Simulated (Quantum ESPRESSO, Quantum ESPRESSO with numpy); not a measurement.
# Strain and the band edges of WO3

Wanted: volume and shear deformation potentials of WO3, with elastic constants from the same runs. The cell was relaxed beforehand at this level; its volume lies 0.8 % under that of the starting entry.

Method: DFT PBEsol, scalar-relativistic, plane waves, PseudoDojo stringent norm-conserving pseudopotentials, in Quantum ESPRESSO 7.5.

Most raw output is cut from this account.

## Step 1: Set-up

The structure is cubic, space group Pm-3m (No. 221). Conventional cell: a = 3.796 Å, b = 3.796 Å, c = 3.796 Å, α = 90.00°, β = 90.00°, γ = 90.00°. Nearest to W lie 6 O at 1.90 Å. Nearest to O lie 2 W at 1.90 Å. Farther neighbours and most contacts between anions are not listed.

Coordinates:

```cif
data_structure
_symmetry_space_group_name_H-M 'P 1'
_symmetry_Int_Tables_number 1
_cell_length_a 3.7962
_cell_length_b 3.7962
_cell_length_c 3.7962
_cell_angle_alpha 90.000
_cell_angle_beta 90.000
_cell_angle_gamma 90.000
_cell_volume 54.71
loop_
_atom_site_label
_atom_site_type_symbol
_atom_site_fract_x
_atom_site_fract_y
_atom_site_fract_z
_atom_site_occupancy
W1 W 0.00000 0.00000 0.00000 1
O2 O 0.00000 0.00000 0.50000 1
O3 O 0.00000 0.50000 0.00000 1
O4 O 0.50000 0.00000 0.00000 1
```

## Step 2: Ground state

The self-consistent density of the unstrained cell, on which its band runs build.

Contents of scf.in:

```
&CONTROL
  calculation = 'scf'
  prefix      = 'x'
  outdir      = './tmp'
  pseudo_dir  = './pseudo'
  tprnfor     = .true.
  tstress     = .true.
/
&SYSTEM
  ibrav       = 0
  nat         = 4
  ntyp        = 2
  ecutwfc     = 92.0
  occupations = 'fixed'
  nbnd        = 18
/
&ELECTRONS
  conv_thr         = 1.0d-12
  mixing_beta      = 0.7
  electron_maxstep = 100
/
ATOMIC_SPECIES
 W     183.8400  W.upf
 O      15.9990  O.upf
CELL_PARAMETERS angstrom
     3.796187789    0.000000000    0.000000000
     0.000000000    3.796187789    0.000000000
     0.000000000    0.000000000    3.796187789
ATOMIC_POSITIONS crystal
 W      0.000000000   0.000000000   0.000000000
 O      0.000000000   0.000000000   0.500000000
 O      0.000000000   0.500000000   0.000000000
 O      0.500000000   0.000000000   0.000000000
K_POINTS automatic
 8 8 8 0 0 0
```

Launch:

```sh
> OMP_NUM_THREADS=1 mpirun -n 4 pw.x -nk 4 -in scf.in > scf.out
```

Elapsed: 29 s, on 4 MPI ranks of Arm Neoverse V2, shared host; peak memory 0.1 GiB; 2 min of CPU time.

This step gave:

```yaml
free_energy: -3412.6558 eV
energy_per_atom: -853.1639 eV
volume_per_atom: 13.68 Å³
pressure: 0 GPa
gap_on_the_ground_state_mesh: 0.5984 eV
```

At this level the gap is 0.60 eV on the k-mesh of the self-consistent run, which can miss the band edges.

## Step 3: Effective masses

The curvature is taken from levels at small steps around each extremum, in 13 directions and at two step lengths.

Contents of bands.in:

```
&CONTROL
  verbosity = 'high'
  calculation = 'bands'
  prefix      = 'x'
  outdir      = './tmp'
  pseudo_dir  = './pseudo'
/
&SYSTEM
  nbnd = 26
  ibrav       = 0
  nat         = 4
  ntyp        = 2
  ecutwfc     = 92.0
  occupations = 'fixed'
/
&ELECTRONS
  diago_full_acc = .true.
  diago_thr_init = 1.0d-9
  conv_thr         = 1.0d-12
  mixing_beta      = 0.7
  electron_maxstep = 100
/
ATOMIC_SPECIES
 W     183.8400  W.upf
 O      15.9990  O.upf
CELL_PARAMETERS angstrom
     3.796187789    0.000000000    0.000000000
     0.000000000    3.796187789    0.000000000
     0.000000000    0.000000000    3.796187789
ATOMIC_POSITIONS crystal
 W      0.000000000   0.000000000   0.000000000
 O      0.000000000   0.000000000   0.500000000
 O      0.000000000   0.500000000   0.000000000
 O      0.500000000   0.000000000   0.000000000
K_POINTS crystal
 106
   0.000000000  0.000000000  0.000000000 1
   0.004833456  0.000000000  0.000000000 1
   0.000000000  0.004833456  0.000000000 1
   0.000000000  0.000000000  0.004833456 1
   0.003417770  0.003417770  0.000000000 1
   0.003417770 -0.003417770  0.000000000 1
   0.003417770  0.000000000  0.003417770 1
   0.003417770  0.000000000 -0.003417770 1
      [... 98 more points cut here ...]
```

Launch:

```sh
> OMP_NUM_THREADS=1 mpirun -n 4 pw.x -nk 4 -in bands.in > bands.out
```

Elapsed: 33 s, on 4 MPI ranks; peak memory 0.08 GiB.

Numbers from this step:

- gap: 0.5984 eV
- least direct gap at the extrema: 1.65 eV

Principal masses from central differences at 0.008 and 0.03 1/Å; none where several bands meet, where no mass tensor could be fitted or where the gap at the point is too small for a parabola; 0.04 and 0.08 1/Å away from Γ, extrapolated to zero step, since the plane-wave count jumps with k. Band extrema:

```csv
band,point,k1,k2,k3,valleys in the zone,degeneracy,E - E_VBM (eV),direct gap there (eV),m1 (m_e),m2 (m_e),m3 (m_e),DOS mass of one valley (m_e),conductivity mass (m_e),non-parabolicity (1/eV)
conduction,Γ,0,0,0,1,3,0.5984,1.65,-,-,-,-,-,-
valence,R,-0.5,-0.5,-0.5,1,3,0,5.582,-,-,-,-,-,-
```

The refined gap is 0.598 eV, within a few meV of the value on the ground-state mesh. The valence top is threefold here, which spin–orbit coupling would split.

## Step 4: Ground state of the strained cell: uniform, +1 %

Uniform scaling of the cell gives the volume potentials and the stiffness against it.

The cell differs from the one that the last finished run ended in (a 3.796 → 3.834 Å, b 3.796 → 3.834 Å, c 3.796 → 3.834 Å).

Edit scf.in of step 2 so:

```diff
@@ -17,3 +17,3 @@
 &ELECTRONS
-  conv_thr         = 1.0d-12
+  conv_thr         = 1.0d-10
   mixing_beta      = 0.7
@@ -25,5 +25,5 @@
 CELL_PARAMETERS angstrom
-     3.796187789    0.000000000    0.000000000
-     0.000000000    3.796187789    0.000000000
-     0.000000000    0.000000000    3.796187789
+     3.834149667    0.000000000    0.000000000
+     0.000000000    3.834149667    0.000000000
+     0.000000000    0.000000000    3.834149667
 ATOMIC_POSITIONS crystal
@@ -34,2 +34,2 @@
 K_POINTS automatic
- 8 8 8 0 0 0
+ 6 6 6 0 0 0
```

Launch:

```sh
> OMP_NUM_THREADS=1 mpirun -n 4 pw.x -nk 4 -in scf.in > scf.out
```

The job ended after 11 s (4 MPI ranks; peak memory 0.23 GiB).

The run ends at a pressure of -6.91 GPa.

## Step 5: Strained cell: uniform, +1 %

The levels at the band extrema in this cell.

Contents of bands.in:

```
&CONTROL
  verbosity = 'high'
  calculation = 'bands'
  prefix      = 'x'
  outdir      = './tmp'
  pseudo_dir  = './pseudo'
/
&SYSTEM
  nbnd = 25
  ibrav       = 0
  nat         = 4
  ntyp        = 2
  ecutwfc     = 92.0
  occupations = 'fixed'
/
&ELECTRONS
  diago_full_acc = .true.
  diago_thr_init = 1.0d-9
  conv_thr         = 1.0d-10
  mixing_beta      = 0.7
  electron_maxstep = 100
/
ATOMIC_SPECIES
 W     183.8400  W.upf
 O      15.9990  O.upf
CELL_PARAMETERS angstrom
     3.834149667    0.000000000    0.000000000
     0.000000000    3.834149667    0.000000000
     0.000000000    0.000000000    3.834149667
ATOMIC_POSITIONS crystal
 W      0.000000000   0.000000000   0.000000000
 O      0.000000000   0.000000000   0.500000000
 O      0.000000000   0.500000000   0.000000000
 O      0.500000000   0.000000000   0.000000000
K_POINTS crystal
 2
   0.000000000  0.000000000  0.000000000 1
   0.500000000  0.500000000  0.500000000 1
```

Launch:

```sh
> OMP_NUM_THREADS=1 mpirun -n 4 pw.x -nk 4 -in bands.in > bands.out
```

The job ended after 1.8 s (4 MPI ranks; peak memory 0.23 GiB; 6.8 s of CPU time).

From the highest filled level of the list; bands 1 to 16 are filled. Levels at the listed points:

```csv
k1,k2,k3,band 14 (eV),band 15 (eV),band 16 (eV),band 17 (eV),band 18 (eV),band 19 (eV)
0,0,0,-1.04,-1.04,-1.04,0.5519,0.5519,0.5519
0.5,0.5,0.5,0,0,0,5.326,5.326,5.326
```

## Step 6: Ground state of the strained cell: uniform, -1 %

The same strain reversed: the difference of the two runs gives the linear term.

The cell differs from the one that the last finished run ended in (a 3.834 → 3.758 Å, b 3.834 → 3.758 Å, c 3.834 → 3.758 Å).

Edit scf.in of step 4 so:

```diff
@@ -25,5 +25,5 @@
 CELL_PARAMETERS angstrom
-     3.834149667    0.000000000    0.000000000
-     0.000000000    3.834149667    0.000000000
-     0.000000000    0.000000000    3.834149667
+     3.758225911    0.000000000    0.000000000
+     0.000000000    3.758225911    0.000000000
+     0.000000000    0.000000000    3.758225911
 ATOMIC_POSITIONS crystal
```

Launch:

```sh
> OMP_NUM_THREADS=1 mpirun -n 4 pw.x -nk 4 -in scf.in > scf.out
```

The job ended after 11 s (4 MPI ranks; peak memory 0.23 GiB; 44 s of CPU time).

The run ends at a pressure of 7.98 GPa.

## Step 7: Strained cell: uniform, -1 %

Edit bands.in of step 5 so:

```diff
@@ -26,5 +26,5 @@
 CELL_PARAMETERS angstrom
-     3.834149667    0.000000000    0.000000000
-     0.000000000    3.834149667    0.000000000
-     0.000000000    0.000000000    3.834149667
+     3.758225911    0.000000000    0.000000000
+     0.000000000    3.758225911    0.000000000
+     0.000000000    0.000000000    3.758225911
 ATOMIC_POSITIONS crystal
```

Launch:

```sh
> OMP_NUM_THREADS=1 mpirun -n 4 pw.x -nk 4 -in bands.in > bands.out
```

The job ended after 1.8 s (4 MPI ranks; peak memory 0.23 GiB).

From the highest filled level of the list; bands 1 to 16 are filled. Levels at the listed points:

```csv
k1,k2,k3,band 14 (eV),band 15 (eV),band 16 (eV),band 17 (eV),band 18 (eV),band 19 (eV)
0,0,0,-1.06,-1.06,-1.06,0.6304,0.6304,0.6304
0.5,0.5,0.5,0,0,0,5.838,5.838,5.838
```

## Step 8: Ground state of the strained cell: along z, +1 %

A stretch along z lowers the symmetry: it can split degenerate edges and shift valleys on the z axis against those on x and y.

The cell differs from the one that the last finished run ended in (a 3.758 → 3.796 Å, b 3.758 → 3.796 Å, c 3.758 → 3.834 Å).

Edit scf.in of step 6 so:

```diff
@@ -25,5 +25,5 @@
 CELL_PARAMETERS angstrom
-     3.758225911    0.000000000    0.000000000
-     0.000000000    3.758225911    0.000000000
-     0.000000000    0.000000000    3.758225911
+     3.796187789    0.000000000    0.000000000
+     0.000000000    3.796187789    0.000000000
+     0.000000000    0.000000000    3.834149667
 ATOMIC_POSITIONS crystal
```

Launch:

```sh
> OMP_NUM_THREADS=1 mpirun -n 4 pw.x -nk 4 -in scf.in > scf.out
```

The job ended after 24 s (4 MPI ranks; peak memory 0.23 GiB).

The run ends at a pressure of -2.36 GPa.

## Step 9: Strained cell: along z, +1 %

Edit bands.in of step 7 so:

```diff
@@ -26,5 +26,5 @@
 CELL_PARAMETERS angstrom
-     3.758225911    0.000000000    0.000000000
-     0.000000000    3.758225911    0.000000000
-     0.000000000    0.000000000    3.758225911
+     3.796187789    0.000000000    0.000000000
+     0.000000000    3.796187789    0.000000000
+     0.000000000    0.000000000    3.834149667
 ATOMIC_POSITIONS crystal
```

Launch:

```sh
> OMP_NUM_THREADS=1 mpirun -n 4 pw.x -nk 4 -in bands.in > bands.out
```

It took 1.8 s on 4 MPI ranks; peak memory 0.23 GiB.

From the highest filled level of the list; bands 1 to 16 are filled. Levels at the listed points:

```csv
k1,k2,k3,band 14 (eV),band 15 (eV),band 16 (eV),band 17 (eV),band 18 (eV),band 19 (eV)
0,0,0,-1.066,-1.041,-1.041,0.5577,0.5688,0.5688
0.5,0.5,0.5,-0.0378,0,0,5.453,5.453,5.535
```

## Step 10: Ground state of the strained cell: along z, -1 %

The opposite sign, so that central differences cancel the even orders.

The cell differs from the one that the last finished run ended in (c 3.834 → 3.758 Å).

Edit scf.in of step 8 so:

```diff
@@ -27,3 +27,3 @@
      0.000000000    3.796187789    0.000000000
-     0.000000000    0.000000000    3.834149667
+     0.000000000    0.000000000    3.758225911
 ATOMIC_POSITIONS crystal
```

Launch:

```sh
> OMP_NUM_THREADS=1 mpirun -n 4 pw.x -nk 4 -in scf.in > scf.out
```

Run time: 23 s. Hardware: 4 MPI ranks; peak memory 0.23 GiB.

The run ends at a pressure of 2.60 GPa.

## Step 11: Strained cell: along z, -1 %

Edit bands.in of step 9 so:

```diff
@@ -28,3 +28,3 @@
      0.000000000    3.796187789    0.000000000
-     0.000000000    0.000000000    3.834149667
+     0.000000000    0.000000000    3.758225911
 ATOMIC_POSITIONS crystal
```

Launch:

```sh
> OMP_NUM_THREADS=1 mpirun -n 4 pw.x -nk 4 -in bands.in > bands.out
```

Elapsed: 1.8 s, on 4 MPI ranks; peak memory 0.23 GiB; 6.7 s of CPU time.

From the highest filled level of the list; bands 1 to 16 are filled. Levels at the listed points:

```csv
k1,k2,k3,band 14 (eV),band 15 (eV),band 16 (eV),band 17 (eV),band 18 (eV),band 19 (eV)
0,0,0,-1.073,-1.073,-1.073,0.5751,0.5751,0.5864
0.5,0.5,0.5,-0.0376,-0.0376,0,5.58,5.668,5.668
```

## Step 12: Ground state of the strained cell: shear along [111], +1 %

A shear along [111] gives the trigonal potential and C44.

The cell differs from the one that the last finished run ended in (c 3.758 → 3.797 Å, α 90.0 → 88.8°, β 90.0 → 88.8°, γ 90.0 → 88.8°).

Edit scf.in of step 10 so:

```diff
@@ -25,5 +25,5 @@
 CELL_PARAMETERS angstrom
-     3.796187789    0.000000000    0.000000000
-     0.000000000    3.796187789    0.000000000
-     0.000000000    0.000000000    3.758225911
+     3.796187789    0.037961878    0.037961878
+     0.037961878    3.796187789    0.037961878
+     0.037961878    0.037961878    3.796187789
 ATOMIC_POSITIONS crystal
```

Launch:

```sh
> OMP_NUM_THREADS=1 mpirun -n 4 pw.x -nk 4 -in scf.in > scf.out
```

It took 16 s on 4 MPI ranks; peak memory 0.23 GiB.

The run ends at a pressure of -0.01 GPa.

## Step 13: Strained cell: shear along [111], +1 %

Edit bands.in of step 11 so:

```diff
@@ -26,5 +26,5 @@
 CELL_PARAMETERS angstrom
-     3.796187789    0.000000000    0.000000000
-     0.000000000    3.796187789    0.000000000
-     0.000000000    0.000000000    3.758225911
+     3.796187789    0.037961878    0.037961878
+     0.037961878    3.796187789    0.037961878
+     0.037961878    0.037961878    3.796187789
 ATOMIC_POSITIONS crystal
```

Launch:

```sh
> OMP_NUM_THREADS=1 mpirun -n 4 pw.x -nk 4 -in bands.in > bands.out
```

Run time: 1.8 s. Hardware: 4 MPI ranks; peak memory 0.23 GiB.

From the highest filled level of the list; bands 1 to 16 are filled. Levels at the listed points:

```csv
k1,k2,k3,band 14 (eV),band 15 (eV),band 16 (eV),band 17 (eV),band 18 (eV),band 19 (eV)
0,0,0,-1.087,-0.9919,-0.9919,0.5818,0.5818,0.5832
0.5,0.5,0.5,-0.0042,0,0,5.543,5.543,5.606
```

## Step 14: Ground state of the strained cell: shear along [111], -1 %

The cell differs from the one that the last finished run ended in (α 88.8 → 91.1°, β 88.8 → 91.1°, γ 88.8 → 91.1°).

Edit scf.in of step 12 so:

```diff
@@ -25,5 +25,5 @@
 CELL_PARAMETERS angstrom
-     3.796187789    0.037961878    0.037961878
-     0.037961878    3.796187789    0.037961878
-     0.037961878    0.037961878    3.796187789
+     3.796187789   -0.037961878   -0.037961878
+    -0.037961878    3.796187789   -0.037961878
+    -0.037961878   -0.037961878    3.796187789
 ATOMIC_POSITIONS crystal
```

Launch:

```sh
> OMP_NUM_THREADS=1 mpirun -n 4 pw.x -nk 4 -in scf.in > scf.out
```

It took 17 s on 4 MPI ranks; peak memory 0.23 GiB.

The run ends at a pressure of -0.02 GPa.

## Step 15: Strained cell: shear along [111], -1 %

Edit bands.in of step 13 so:

```diff
@@ -26,5 +26,5 @@
 CELL_PARAMETERS angstrom
-     3.796187789    0.037961878    0.037961878
-     0.037961878    3.796187789    0.037961878
-     0.037961878    0.037961878    3.796187789
+     3.796187789   -0.037961878   -0.037961878
+    -0.037961878    3.796187789   -0.037961878
+    -0.037961878   -0.037961878    3.796187789
 ATOMIC_POSITIONS crystal
```

Launch:

```sh
> OMP_NUM_THREADS=1 mpirun -n 4 pw.x -nk 4 -in bands.in > bands.out
```

It took 1.8 s on 4 MPI ranks; peak memory 0.23 GiB.

From the highest filled level of the list; bands 1 to 16 are filled. Levels at the listed points:

```csv
k1,k2,k3,band 14 (eV),band 15 (eV),band 16 (eV),band 17 (eV),band 18 (eV),band 19 (eV)
0,0,0,-1.032,-1.032,-0.9856,0.5774,0.5827,0.5827
0.5,0.5,0.5,-0.0044,-0.0044,0,5.519,5.585,5.585
```

## Step 16: Deformation potentials

Levels of different cells share no zero. Differences between bands need none; single edges are taken against the potential at the nuclei and a deep semicore band.

This step: DFT PBEsol, scalar-relativistic, plane waves, PseudoDojo stringent norm-conserving pseudopotentials (Quantum ESPRESSO with numpy post-processing).

This step gave:

```
bulk modulus                            : 248.3 GPa
conduction volume potential             : 2.77 eV, from the deepest semicore band
valence volume potential                : 4.079 eV, from the deepest semicore band
C11                                     : 652.1 GPa
C12                                     : 45.8 GPa
C44                                     : 70.3 GPa
effective acoustic potentials           : 2.77 eV, electrons, as the scattering model takes them: the volume part, with a shear part where a uniaxial potential or b and d were obtained; below cubic symmetry the r.m.s. over the strain directions that were run, each counted once
volume deformation potential of the gap : -1.309 eV, dE_gap/dlnV
pressure coefficient of the gap         : 5.3 meV/GPa
```

Central differences at +-0.01; hydro per unit volume strain; trig: xy = yz = xz; mean over a degenerate set; potential at the nuclei: smooth potential under a Gaussian of 0.2 Å, mean over atoms; neither reference gives absolute potentials. Deformation, by row:

```csv
strain,band,point,kx (Å⁻¹),ky (Å⁻¹),kz (Å⁻¹),"dE/d(strain), from the electrostatic potential at the nuclei (eV)",the same from the deepest semicore band (eV),lowest branch less the mean (eV),highest branch less the mean (eV)
hydro,conduction,Γ,0,0,0,0.383,2.77,0,0
hydro,valence,R,-0.828,-0.828,-0.828,1.691,4.079,0,0
zz,conduction,Γ,0,0,0,0.382,2.772,-0.748,0.374
zz,valence,R,-0.828,-0.828,-0.828,1.692,4.082,-2.513,1.256
trig,conduction,Γ,0,0,0,-0.006,-0.002,-0.113,0.226
trig,valence,R,-0.828,-0.828,-0.828,0.005,0.009,-0.286,0.143
```

One per cent more volume, by uniform scaling, moves the gap of 0.60 eV by -13 meV.

## Step 17: Summary of results

| Quantity | Value |
| --- | --- |
| bulk modulus | 248.3 GPa |
| conduction volume potential | 2.77 eV, from the deepest semicore band |
| valence volume potential | 4.079 eV, from the deepest semicore band |
| C11 | 652.1 GPa |
| C12 | 45.8 GPa |
| C44 | 70.3 GPa |
| effective acoustic potentials | 2.77 eV, electrons, as the scattering model takes them: the volume part, with a shear part where a uniaxial potential or b and d were obtained; below cubic symmetry the r.m.s. over the strain directions that were run, each counted once |
| volume deformation potential of the gap | -1.309 eV, dE_gap/dlnV |
| pressure coefficient of the gap | 5.3 meV/GPa |

What this shows: The gap changes by -1.31 eV per unit of uniform volume strain, and by 5 meV per GPa of hydrostatic pressure. Uniform shrinking of the cell opens the gap. Differences between bands need no reference. Shifts of a single edge depend on the reference, and neither one used here is absolute. Spin–orbit coupling is left out, which can shift and split bands of the heavier elements. A zone-centre mode is imaginary: this structure is unstable and would distort.

[Launcher and loader lines and one remark on files are left out of these logs.]

[Logs are printed without paths, hosts, clocks, repeated set-up lines and the standing remarks that a program may print on its own settings, such as how far it seeks lower states.]

[Hosts, paths, dates, database ids (printed as entryN), source tags and the programs' standing remarks are cut or masked in the printed files.]
